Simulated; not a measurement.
# ThSO (P4/nmm): C_O, q = 0, part 2 of 2

How does the lattice of ThSO (P4/nmm) respond to C_O at charge 0, and which states lie at the filling edge? The model is a cell of 48 host atoms with 1 O taken out and 1 C put in.

Plane-wave PAW DFT, r2SCAN; relaxation and single points of a defect supercell.

So far. Step 2 (Relaxation, r2SCAN): Among the atoms that came to bonding distance: S46–C47 1.85 Å (from 3.15).

## Step 3: Single point on the relaxed structure

Level of this step: plane-wave PAW DFT, r2SCAN; single point of a neutral defect supercell on the structure relaxed with r2SCAN.

Defect states can disperse in a cell of this size, so the energy is taken again at a 2×2×2 shifted mesh, on the relaxed structure. This run also reports how far each state near the gap is spread.

The sampling is now a 2×2×2 shifted mesh.

File q0.point/input.yaml:

```yaml
crystal:
  checkpoint: "../q0.relax_smeared.run"
  host: checkpoint
basis:
  ecutwfc: 500
  xc_grid: 2
hamiltonian:
  xc: r2scan
kpoints:
  mp_grid: { grid: [2, 2, 2], shift: [0.5, 0.5, 0.5] }
scf:
  occupations: { method: fermi_dirac, width: 0.01 }
  max_iter: 80
output:
  forces: true
  eigenvalues: true
  charged_corrections:
    epsilon: [7.75, 7.75, 7.21]
    static_epsilon: [26.59, 26.59, 20.78]
    defect_position: [0.5, 0.5, 0.5]
  eigenstates: { localisation: true }
  populations: true
  band_densities: [{ bands: [v1, v1] }, { bands: [c1, c1] }]
  write_density: true
  write_potential: true
  volumetric_format: npy
checkpoint:
  read: "../q0.relax_smeared.run"
  write: "../q0.point.run"
  compress: false
  write_wavefunctions: false
  write_every: 100000
```

Started as:

```bash
$ dft run input.yaml --threads 4 --pin off --max-ram 7536MiB --backend cpu --events-out ev --progress --plain --runs-dir out
```

Numbers of over 12 decimals in the logs are rounded to 6 here.

The log of the run:

```text
[...]
crystal.checkpoint: the structure is that of <dir>, a `relax` run, at its step 17: its result, under r2scan at a charge of 0 e; 48 atoms read, 0 with a starting moment; crystal.structure_sha256 for this input is
Th: projections on atomic orbitals take those of the free atom [Xe 4f14 5d10] 5f0 6s2 6p6 6d2 7s2, of charge +0.00 (hamiltonian.pseudopotentials.projection_atoms); [...]
[...]
Crystal: 48 atoms, lattice volume = 856.856 Å³
Basis set: ecut = 500 eV, 21777 PW (Γ), exchange–correlation on 120×120×200 points (8 copies of the dense FFT grid, shifted against one another)
Bands: 239, of which v1, the nominal top of the filled ones, is band 191 counted from 1 (190 counted from 0)
Symmetry: 1 space group operations
[...]
k-points: 4 of 8 (time reversal used)
[...]
Stability of the state it starts from, as read at its close in the unpolarized treatment: not read negative (Ritz values of 1 − χ₀K, real part plus size of imaginary part, from 0.95 to 1.8, by its mixing steps under no symmetry)
[...]
SCF iter   8: F=-235299.657022 eV  HF=-235299.657022 eV  |F-HF|=2.27e-8  |Δ(HF+E_count)|=   8.96e-9  Δρ=2.28e-6  dr2=3.92e-8  dr2_τ=6.13e-9  ethr=2.62e-11  ⟨swp⟩=22.0  Hψ=8325  notcnv=0
SCF 1 converged in 8 iterations: F = -235299.657022 eV  dr2 = 3.92e-8
[...]
SCF converged after 8 iterations
Free energy (F): -235299.657022 eV
[...]
Internal energy: -235299.657022 eV  (E = F + TS)
E sigma→0 (E₀):  -235299.657022 eV
Fermi energy:    13.432197 eV
[...]
--- Forces (eV/Å), atoms counted from 1 ---
  atom   1  Th     0.06717810    -0.00093298    -0.00597526
  atom   2  Th     0.03275019    -0.00944814     0.04481682
  [... 9 atoms left out ...]
  atom  12  O     -0.05261182     0.00977503     0.01160731
  atom  13  Th     0.07704380     0.00088028     0.11478355
  [... 10 atoms left out ...]
  atom  24  O     -0.05276754    -0.00976752     0.01172887
  [... 7 atoms left out ...]
  atom  32  Th    -0.01171855     0.10930446    -0.00744183
  [... 3 atoms left out ...]
  atom  36  O      0.04910263     0.01449632     0.09074374
  atom  37  Th     0.11196477     0.00124315    -0.00715066
  [... 6 atoms left out ...]
  atom  44  Th    -0.01103949    -0.10942380    -0.00703047
  [... 1 atom left out ...]
  atom  46  S      0.09032183    -0.00042579     0.06928203
  atom  47  C     -0.14176341    -0.00058261    -0.24676661
  atom  48  O      0.04999244    -0.01482436     0.09181185
  max |Σ_I F_I| component: 1.52e-3 eV/Å
--- Band table (eV) ---
[...]
[... further k-points left out ...]
--- Löwdin populations: 48 sites ---
  site symbol       q [e]
     0     Th     11.0712
     1     Th     11.0639
  [... 9 atoms left out ...]
    11      O      6.5234
    12     Th     11.0812
  [... 10 atoms left out ...]
    23      O      6.5234
  [... 7 atoms left out ...]
    31     Th     11.2260
  [... 3 atoms left out ...]
    35      O      6.5144
    36     Th     11.1467
  [... 6 atoms left out ...]
    43     Th     11.2261
  [... 1 atom left out ...]
    45      S      5.9077
    46      C      4.5452
    47      O      6.5144
  spilling = 0.002919 (of n_electrons = 382.000000)
--- Band densities, each state counted as filled ---
  window                                       electrons  max residual (eV)  cut levels
  bands: [v1, v1]                               2.000000             2.6e-9           0
  bands: [c1, c1]                               2.000000             2.0e-4           0
```

Elapsed: 2 min, on 4 threads of Arm Neoverse V1, shared host; peak memory 5.1 GiB; 7.7 min of CPU time.

Reading the cycles: dr2 is the Hartree energy of the density residual (eV), the measure of convergence; HF is the Harris–Foulkes estimate of the energy, which meets the free energy F at convergence.

Under r2SCAN at a 2×2×2 shifted mesh the largest force component on this structure is 0.25 eV/Å, so it isn't at rest in these settings.

From eigenstates.tsv, first k-point; energies on the run's zero. The participation number counts the atoms that a state is spread over, of 48; bands count from 0.

```csv
spin,band,energy (eV),occupation,participation,largest share on,share
both,185,11.404,2.00,17.5,S21,0.12
both,186,11.492,2.00,17.0,S22,0.17
both,187,11.612,2.00,21.6,S27,0.09
both,188,11.671,2.00,21.2,S15,0.10
both,189,12.242,2.00,4.5,C47,0.44
both,190,12.648,2.00,5.3,C47,0.40
both,191,14.214,0.00,28.8,Th26,0.06
both,192,14.558,0.00,32.7,Th7,0.05
both,193,14.731,0.00,19.0,S46,0.12
both,194,15.001,0.00,28.8,Th13,0.07
both,195,15.188,0.00,24.1,Th13,0.08
```

Under r2SCAN at the first k-point of a 2×2×2 shifted mesh, the highest filled state is spread over 5 of 48 atoms, and the lowest empty one, 1.57 eV above it, is spread over 29 of 48 atoms.

Valence electrons by atom (Löwdin), nearest atoms first, with the excess over far atoms of the same element, which can also hold differences between inequivalent host sites (the log counts sites from 0):

```csv
atom,distance from the centre (Å),electrons,excess
C47,0.73,4.545,-
Th13,2.39,11.081,0.029
Th37,2.42,11.147,0.095
Th32,2.56,11.226,0.174
Th44,2.56,11.226,0.174
S46,2.58,5.908,-0.441
O12,2.76,6.523,0.001
O24,2.76,6.523,0.001
```

Smooth density of the highest filled band in the ac plane at fractional y = 0.500, through the centre, with atoms of Th and S and O and C within 0.45 Å of it.

Values in Å⁻³, 13 rows by 16 columns, each cell a mean:
```
0.00 0.00 0.00 0.00 0.00 0.00 0.00 0.00 0.00 0.00 0.00 0.00 0.00 0.00 0.00 0.00
0.00 0.00 0.00 0.00 0.00 0.00 0.00 0.00 0.00 0.00 0.00 0.00 0.00 0.00 0.00 0.00
0.00 0.00 0.01 0.01 0.00 0.00 0.00 0.00 0.00 0.00 0.00 0.00 0.00 0.00 0.00 0.00
0.00 0.01 0.04 0.03 0.01 0.01 0.00 0.00 0.00 0.01 0.03 0.04 0.01 0.00 0.00 0.00
0.00 0.01 0.01 0.01 0.03 0.02 0.00 0.02 0.03 0.01 0.03 0.03 0.05 0.05 0.02 0.01
0.00 0.00 0.00 0.00 0.00 0.00 0.04 0.16 0.42 0.21 0.06 0.01 0.02 0.02 0.01 0.00
0.02 0.01 0.00 0.00 0.00 0.01 0.01 0.02 0.07 0.35 0.22 0.05 0.01 0.01 0.00 0.02
0.00 0.00 0.00 0.00 0.00 0.00 0.00 0.00 0.01 0.02 0.03 0.02 0.03 0.02 0.01 0.00
0.00 0.00 0.00 0.00 0.00 0.00 0.00 0.00 0.00 0.00 0.01 0.01 0.02 0.01 0.01 0.00
0.00 0.00 0.00 0.00 0.00 0.00 0.00 0.00 0.00 0.00 0.00 0.00 0.00 0.00 0.00 0.00
0.00 0.00 0.00 0.00 0.00 0.00 0.00 0.00 0.00 0.00 0.00 0.01 0.01 0.00 0.00 0.00
0.00 0.00 0.00 0.00 0.00 0.00 0.00 0.00 0.00 0.00 0.00 0.01 0.01 0.00 0.00 0.00
0.00 0.00 0.00 0.00 0.00 0.00 0.00 0.00 0.00 0.00 0.00 0.00 0.00 0.00 0.00 0.00
```
Columns run along a (8.0 Å), rows up along c (13.5 Å). Atoms in or near the plane, at fractional coordinates: Th at (0.25, 0.40), S at (0.25, 0.18), O at (0.00, 0.00), Th at (0.24, 0.90), S at (0.23, 0.68), O at (0.01, 0.50), Th at (0.76, 0.40), S at (0.75, 0.18), O at (0.50, 0.00), Th at (0.74, 0.91), S at (0.72, 0.64), C at (0.56, 0.54).

Smooth density of the lowest empty band in the ac plane at fractional y = 0.500, through the centre, with atoms of Th and S and O and C within 0.45 Å of it.

Values in units of 1e-2 Å⁻³, 13 rows by 16 columns, each cell a mean:
```
0.1 0.1 0.3 0.7 0.6 0.3 0.1 0.1 0.2 0.2 0.3 0.8 0.8 0.5 0.1 0.1
0.7 1.1 1.8 1.6 1.7 2.1 1.4 0.9 0.8 1.2 2.0 1.5 1.4 1.8 1.2 0.7
0.3 0.3 0.2 0.0 0.1 0.4 0.5 0.5 0.4 0.4 0.3 0.1 0.0 0.2 0.3 0.3
0.1 0.0 0.0 0.0 0.1 0.2 0.2 0.2 0.1 0.1 0.1 0.1 0.1 0.1 0.1 0.1
0.2 0.1 0.0 0.0 0.1 0.1 0.1 0.1 0.0 0.1 0.1 0.0 0.1 0.1 0.1 0.2
0.1 0.0 0.0 0.0 0.0 0.0 0.0 0.2 0.5 0.2 0.1 0.1 0.1 0.0 0.0 0.1
0.1 0.0 0.0 0.0 0.0 0.1 0.1 0.1 0.1 0.1 0.1 0.1 0.0 0.0 0.0 0.1
0.2 0.3 0.5 0.9 1.0 0.7 0.6 0.4 0.3 0.4 0.5 0.7 0.8 0.6 0.3 0.2
0.4 0.6 0.8 0.5 0.2 0.5 0.6 0.4 0.4 0.4 0.5 0.3 0.2 0.6 0.6 0.4
0.3 0.2 0.1 0.0 0.0 0.0 0.1 0.2 0.2 0.2 0.1 0.0 0.0 0.1 0.2 0.2
0.7 0.6 0.4 0.2 0.1 0.4 0.5 0.7 0.7 0.6 0.5 0.2 0.1 0.3 0.5 0.6
0.7 0.5 0.2 0.0 0.0 0.1 0.4 0.7 0.8 0.5 0.2 0.0 0.0 0.1 0.3 0.6
0.2 0.1 0.0 0.0 0.0 0.0 0.0 0.2 0.2 0.1 0.0 0.0 0.0 0.0 0.0 0.2
```
Columns run along a (8.0 Å), rows up along c (13.5 Å). Atoms in or near the plane, at fractional coordinates: Th at (0.25, 0.40), S at (0.25, 0.18), O at (0.00, 0.00), Th at (0.24, 0.90), S at (0.23, 0.68), O at (0.01, 0.50), Th at (0.76, 0.40), S at (0.75, 0.18), O at (0.50, 0.00), Th at (0.74, 0.91), S at (0.72, 0.64), C at (0.56, 0.54).

Valence density in the ac plane at fractional y = 0.500, through the centre, with atoms of Th and S and O and C within 0.45 Å of it. It is the smooth field of the valence electrons, not physical close to the nuclei.

Ten steps, logarithmic in the rise over the least value, from '0' (0.0 e/Å³) to '9' (6.1 e/Å³), each cell a mean:
```
9754565446897555665468
4446666653444466666544
1246656652112466566521
1135666531101246665311
0012344210000012322100
0023444310000011100000
0135666531001234431000
1246535542012456554200
1235655432123564465310
2223333222355566554211
6531111113567654432235
9863111112466654322368
9864565532234455665468
5446666653112466666544
1246655653111366556631
0125666642111246665421
0012344310000113433100
0012344320000123443200
0124566532001245665420
0135635642101356356421
1134556542111345565421
2222344322222223443222
6531111124665311111246
9852111247998522222479
```
Columns run along a (8.0 Å), rows up along c (13.5 Å). Atoms in or near the plane, at fractional coordinates: Th at (0.25, 0.40), S at (0.25, 0.18), O at (0.00, 0.00), Th at (0.24, 0.90), S at (0.23, 0.68), O at (0.01, 0.50), Th at (0.76, 0.40), S at (0.75, 0.18), O at (0.50, 0.00), Th at (0.74, 0.91), S at (0.72, 0.64), C at (0.56, 0.54).

From the caveats of place-levels on the r2SCAN run of this state at a 2×2×2 shifted mesh, each cut to its opening words:

- charge 0: its alignment with the host at atomic sites is doubtful: the mean over the far sites moves by +0.1184 eV from their farther parts to their nearer, more than [...]
- charge 0: the far atoms show a dipole or second moment of the defect's charge, for which the correction takes or leaves out 0.416 eV: further moments aren't read, and [...]
- charge 0: its displacements don't fall off away from the defect: farther atoms stand 0.093 Å off the host's places

## Step 4: Results

- charge: 0
- total moment: none, the run has no spin polarisation
- energy gained in the first finished relaxation of this state as set up: 1.56 eV, from the randomly displaced start
- largest displacement from the ideal sites: 0.72 Å
- neighbours of C47: S 1.85, Th 2.35, Th 2.35, Th 2.44, O 2.76, O 2.76 Å
- move of C47 off its site: 0.72 Å
- highest filled state at the first k-point: spread over 5 of 48 atoms
- lowest empty state at the first k-point: 1.57 eV above it, spread over 29 of 48 atoms

At charge 0 the cell relaxes by 1.56 eV from its start (a figure that depends in part on that start) in its first finished relaxation; after the last one (r2SCAN) atoms stand up to 0.72 Å from the ideal sites; at the first k-point the highest filled state is spread over 5 of 48 atoms and the lowest empty one lies 1.57 eV above it. place-levels (r2SCAN) holds charge 0 at 0 μB (lowest) and 2 μB (0.16 eV over the lowest), and puts (0/−1) at 0.77 eV above the valence top, with a gap of 1.51 eV. The energy fell by 1.556 eV from the randomly displaced start; against the sites as typed, C47 ends farthest off, by 0.72 Å, once the mean shift is taken out. C47 ends 0.73 Å from where it was put, so the defect's name tells the start alone. Fixed occupations did not converge here, and a width of 0.01 eV did. Limits: the images are only 8.0 Å apart; r2SCAN makes the gap too small and tends to spread out bound carriers; spin–orbit coupling, which can matter with heavy atoms, is left out; force components of up to 0.25 eV/Å remain in a run at the final settings.

[Logs are printed without paths, hosts, clocks, repeated set-up lines and the standing remarks that a program may print on its own settings, such as how far it seeks lower states.]

[Hosts, paths, dates, database ids (printed as entryN), source tags and the programs' standing remarks are cut or masked in the printed files.]

[A defect's name tells the site on which it was built; relaxed atoms can leave that site.]

[For some hosts the program warned that the k-mesh of the response run may be too coarse for force constants and the static dielectric constant; such warnings are not shown here.]
